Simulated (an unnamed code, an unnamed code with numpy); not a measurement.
# Band extrema and thermoelectric coefficients of Ge, part 3 of 3

Aim: where do the bands of Ge have their extrema, how heavy are electrons and holes, and what Seebeck coefficient follows?

unnamed code; DFT r2SCAN, scalar-relativistic, plane waves, PAW; PAW set soft_1.

So far, gap on the ground-state mesh (eV): step 2 (a first look on a coarse mesh) 0.443; step 3 (relaxing cell and atoms, k-mesh 10×10×10, smearing width 0.02 eV) 0.365; step 8 (k-mesh 10×10×10, smearing width 0.01 eV, other band count) 0.365.

### Step 9. Transport from the interpolated bands

The bands are interpolated by star functions and summed on a fine mesh. With rigid bands and one relaxation time τ, the Seebeck coefficient is free of τ and the conductivities scale with it.

This step: DFT r2SCAN, scalar-relativistic, plane waves, PAW; PAW set soft_1 (unnamed code with numpy post-processing).

This step gave:

```yaml
hole_density_of_states_mass_at_300_k: 0.689 m_e, all valleys
electron_density_of_states_mass_at_300_k: 0.0967 m_e, all valleys; rough where light
gap_used: 0.3647 eV
```

Rigid bands, constant relaxation time; rows that the mesh does not resolve are left out; x, y and z agree. Transport, by row, the first 40 of 42 rows:

```
T (K)  doping (cm^-3, + holes)  mu - E_VBM (eV)  S x (uV/K)  sigma/tau x (1/(Ω m s))  kappa_e/tau x (W/(m K s))  S² sigma/tau x (W/(m K² s))  R_H, B along z (cm³/C)  Lorenz number (1e-8 V²/K²)  conductivity mass (m_e)  minority/majority carriers  mean S with tau ~ 1/DOS (uV/K)
  300                 -1.00e21           0.9081       -30.9                  1.52e20                    1.13e15                      1.45e11                -0.00554                        2.49                    0.186                    8.00e-18                             2.7
  300                 -3.00e20           0.7024         -37                  5.98e19                    4.33e14                      8.17e10                 -0.0183                        2.41                    0.141                    7.60e-14                           -14.1
  300                  1.00e17           0.1283       664.7                  1.01e16                    9.91e10                       4.47e9                    88.9                        3.26                    0.279                     8.10e-4                           515.1
  300                  1.00e18           0.0682       471.9                  1.01e17                    7.22e11                      2.25e10                    9.01                        2.38                    0.279                     7.90e-6                           396.1
  300                  3.00e18           0.0384       378.7                  3.06e17                    2.18e12                      4.38e10                    2.99                        2.38                    0.277                     8.30e-7                           303.1
  300                  1.00e19           0.0028       280.3                  1.04e18                    7.43e12                      8.18e10                   0.875                        2.38                    0.271                     6.30e-8                           203.4
  300                  3.00e19          -0.0368       201.1                  3.25e18                    2.26e13                      1.31e11                   0.268                        2.31                     0.26                     4.50e-9                           125.9
  300                  1.00e20          -0.0965         124                  1.18e19                    7.07e13                      1.81e11                  0.0693                           2                    0.239                    1.40e-10                            87.4
  300                  3.00e20          -0.1929        55.6                  3.61e19                    2.39e14                      1.11e11                  0.0193                        2.21                    0.234                    1.10e-12                            40.2
  300                  1.00e21           -0.412        23.5                  1.01e20                    7.36e14                      5.55e10                 0.00546                        2.43                     0.28                    6.80e-17                             8.4
  600                 -1.00e21           0.8938       -59.4                  1.50e20                    2.21e15                      5.28e11                -0.00552                        2.46                    0.188                     1.40e-9                             8.8
  600                 -3.00e20           0.6878       -81.9                  5.79e19                    8.22e14                      3.88e11                 -0.0185                        2.37                    0.146                     2.60e-7                           -27.7
  600                 -1.00e20           0.5494      -135.6                  2.16e19                    2.73e14                      3.97e11                 -0.0575                        2.11                     0.13                     1.10e-5                           -82.8
  600                 -3.00e19           0.4518      -217.8                  6.93e18                    8.36e13                      3.29e11                  -0.202                        2.01                    0.122                     2.50e-4                          -105.8
  600                 -1.00e19            0.384      -300.5                  2.40e18                    3.15e13                      2.17e11                  -0.633                        2.18                    0.118                      0.0027                          -132.5
  600                 -3.00e18           0.3191      -380.6                  7.68e17                    1.82e13                      1.11e11                   -2.05                        3.95                        -                       0.031                          -202.8
  600                 -1.00e18           0.2708      -377.3                  3.34e17                    2.47e13                      4.76e10                   -4.29                        12.3                        -                         0.2                          -263.7
  600                 -1.00e17           0.2332      -213.5                  2.07e17                    3.61e13                       9.42e9                    -4.7                        29.1                        -                        0.83                          -285.2
  600                  1.00e17           0.2238      -138.8                  1.93e17                    3.83e13                       3.72e9                   -4.05                          33                        -                        0.84                          -280.3
  600                  1.00e18           0.1863       200.6                  2.01e17                    3.69e13                       8.10e9                   0.304                        30.5                        -                         0.2                          -176.2
  600                  3.00e18           0.1386         399                  3.74e17                    2.26e13                      5.95e10                    1.72                        10.1                        -                       0.032                           126.4
  600                  1.00e19           0.0755         367                  1.14e18                    1.84e13                      1.54e11                   0.685                        2.69                    0.247                      0.0029                             273
  600                  3.00e19           0.0123       281.6                  3.44e18                    3.92e13                      2.73e11                   0.228                         1.9                    0.246                     2.80e-4                           219.9
  600                  1.00e20          -0.0708       184.5                  1.17e19                    1.27e14                      3.98e11                  0.0644                        1.82                    0.241                     1.70e-5                           142.2
  600                  3.00e20          -0.1825       102.6                  3.48e19                    4.16e14                      3.66e11                  0.0196                        1.99                    0.243                     6.60e-7                            73.4
  600                  1.00e21           -0.405        49.6                  1.00e20                    1.41e15                      2.46e11                 0.00534                        2.35                    0.282                     2.70e-9                            21.3
  900                 -1.00e21           0.8709         -88                  1.45e20                    3.19e15                      1.12e12                -0.00556                        2.45                    0.195                     1.20e-6                             1.2
  900                 -3.00e20             0.66      -125.1                  5.47e19                    1.17e15                      8.55e11                 -0.0188                        2.37                    0.155                     6.20e-5                           -48.5
  900                 -1.00e20           0.5142      -187.3                  2.03e19                    4.07e14                      7.11e11                 -0.0578                        2.23                    0.139                      0.0012                          -114.4
  900                 -3.00e19            0.396      -266.9                  6.56e18                    1.73e14                      4.67e11                  -0.191                        2.93                    0.131                       0.018                          -174.3
  900                 -1.00e19           0.3133      -291.1                  2.70e18                    1.83e14                      2.29e11                  -0.438                        7.53                        -                        0.14                          -211.4
  900                 -3.00e18           0.2616      -212.6                  1.69e18                    2.48e14                      7.66e10                  -0.534                        16.3                        -                        0.51                          -210.1
  900                 -1.00e18            0.244      -154.6                  1.52e18                    2.71e14                      3.63e10                  -0.484                        19.8                        -                         0.8                          -195.5
  900                 -1.00e17           0.2359      -122.5                  1.46e18                    2.79e14                      2.20e10                  -0.441                        21.2                        -                        0.98                          -185.2
  900                  1.00e17           0.2341        -115                  1.46e18                    2.81e14                      1.92e10                   -0.43                        21.4                        -                        0.98                          -182.6
  900                  1.00e18           0.2261       -79.7                  1.42e18                    2.87e14                       9.01e9                  -0.372                        22.5                        -                         0.8                            -170
  900                  3.00e18           0.2086         2.2                  1.39e18                    2.92e14                      7020000                  -0.218                        23.4                        -                        0.51                          -136.4
  900                  1.00e19           0.1577       209.1                  1.68e18                    2.47e14                      7.36e10                   0.168                        16.3                        -                        0.14                             8.9
  900                  3.00e19            0.078         292                  3.61e18                    1.55e14                      3.08e11                    0.18                        4.76                    0.239                       0.019                           189.4
  900                  1.00e20          -0.0308       223.8                  1.14e19                    2.08e14                      5.73e11                  0.0608                        2.02                    0.247                      0.0015                           173.1
```

Mean of the diagonal. Seebeck coefficient against p-type doping:

```
p-type doping (cm^-3)  300 K (μV/K)  600 K (μV/K)  900 K (μV/K)
               1.0e17           665          -139          -115
               1.0e18           472           201         -79.7
               3.0e18           379           399           2.2
               1.0e19           280           367           209
               3.0e19           201           282           292
               1.0e20           124           184           224
               3.0e20          55.6           103           141
               1.0e21          23.5          49.6          74.1
```

The density of states by energy, zero at the valence-band maximum; read off at these points:

energy (eV), density of states (states/eV/cell) and a bar:
```
    -1.50       1.10 ##########################
    -1.40       0.78 ###################
    -1.30       0.66 ################
    -1.20       0.57 ##############
    -1.10       0.54 #############
    -1.00       0.47 ###########
    -0.90       0.40 ##########
    -0.80       0.32 ########
    -0.70       0.28 #######
    -0.60       0.27 ######
    -0.50       0.22 #####
    -0.40       0.21 #####
    -0.30       0.11 ###
    -0.20       0.12 ###
    -0.10       0.10 ##
     0.00       0.01 
     0.10       0.00 
     0.20       0.00 
     0.30       0.00 
     0.40       0.00 
     0.50       0.04 #
     0.60       0.09 ##
     0.70       0.10 ##
     0.80       0.12 ###
     0.90       0.28 #######
     1.00       0.34 ########
     1.10       0.48 ###########
     1.20       0.59 ##############
     1.30       0.80 ###################
     1.40       0.79 ###################
     1.50       1.01 ########################
     1.56       1.10 ##########################
     1.60       1.08 ##########################
     1.70       1.19 ############################
     1.80       1.27 ##############################
```

The hot, lightly doped rows show conduction by both carriers. Its onset is set by the gap, which a semilocal level does not get right.

Settings: bands on 18×18×18 points, 1247 star functions (5 a point), sums on 108×108×108; no shift of the gap.

The thermal density-of-states mass of electrons, 0.097 mₑ, differs from 0.017 mₑ from the curvature and the valley count: further valleys within a few kT add their states.

### Step 10. What came out

| Property | Result |
| --- | --- |
| gap | 0.365 eV, direct |
| valence-band maximum | Γ |
| conduction-band minimum | Γ |
| electron masses (mₑ) | 0.0174, 0.0174, 0.0174 |
| hole masses along [100], from the top branch down (mₑ) | 0.212, 0.212, 0.0172 |
| hole masses along [111], from the top branch down (mₑ) | 0.488, 0.488, 0.0158 |
| Seebeck coefficient at 300 K, p-type 1e19 cm⁻³ (x, y, z) | 280, 280, 280 µV/K |

Ge has a direct gap of 0.36 eV at this level, from Γ to Γ, with conductivity masses of 0.017 mₑ (from the curvature) for electrons and 0.28 mₑ (thermal average) for holes. The conduction valley is nearly isotropic. It turns non-parabolic quickly (2.7 per eV), so the mass rises with filling. A second conduction valley lies only 0.074 eV higher and fills at high doping or temperature. The valence top is 3-fold degenerate, so holes have several branches whose masses depend on direction. Spin–orbit coupling, left out here, would split a branch off, which lowers the hole density of states and the p-type Seebeck coefficient. At low doping and high temperature, carriers excited across this gap cut the Seebeck coefficient and raise the Lorenz number. In a two-band k·p picture mₑ/m* = 1 + E_P/E_g, which gives a Kane energy of 21 eV: the mass scales with the gap, so a level that opens the gap makes the electrons heavier. Between 1e17 and 1e18 cm⁻³ the Seebeck coefficient of holes falls by 193 µV/K, the (k/e) ln 10 = 198 µV/K a decade of a non-degenerate gas. At 300 K and 1e18 cm⁻³ the holes give a Lorenz number of 2.38e-8 V²/K², against 1.86e-8 for one parabolic band: non-parabolic or further bands raise it, and so does an edge that the interpolation resolves poorly, so the value is rough. Semilocal functionals usually give gaps that are too small, and light masses that are too light along with them. Spin–orbit coupling is left out, which can shift and split bands of the heavier elements. The PAW files were made for PBE, whichever functional acts on the valence electrons.

Computed beside measured:

| quantity | measured | r2SCAN |
| --- | --- | --- |
| band gap (direct gap) (eV) | 0.807 | 0.36 (-0.44 eV) |

Measured values from arxiv:2109.02782 (2021).

How well it matches: The band gap is off by -0.44 eV: a clear miss. Local and semilocal functionals usually give gaps below the measured ones. An optical gap can lie under the band gap by the exciton's binding. Zero-point and thermal motion shift the measured gap.

Wall times in the study that this comes from, which may hold more runs than are used here (unnamed code, r2SCAN, Ge, 2 atoms, cutoff 500 eV), all on 4 threads of Intel Xeon at 2.50GHz (Skylake/Cascade Lake), shared host:

| run | k-mesh | dense mesh | runs | wall time |
| --- | --- | --- | --- | --- |
| SCF | 6×6×6 | – | 1 | 2.1 s |
| cell relaxation | 10×10×10 | – | 2 | 6.3 to 11 s each |
| SCF, dense-mesh levels and bands, from a saved state | 10×10×10 | 18×18×18 | 1 | 8.2 s |
| SCF and states at listed k-points, from a saved state | 10×10×10 | – | 3 | 3 to 7.2 s each |

Each time is that of one step. Some steps read the files of earlier runs, which need not all be listed here.

[Launcher and loader lines and one remark on files are left out of these logs.]

[Logs are printed without paths, hosts, clocks, repeated set-up lines and the standing remarks that a program may print on its own settings, such as how far it seeks lower states.]

[Hosts, paths, dates, database ids (printed as entryN), source tags and the programs' standing remarks are cut or masked in the printed files.]
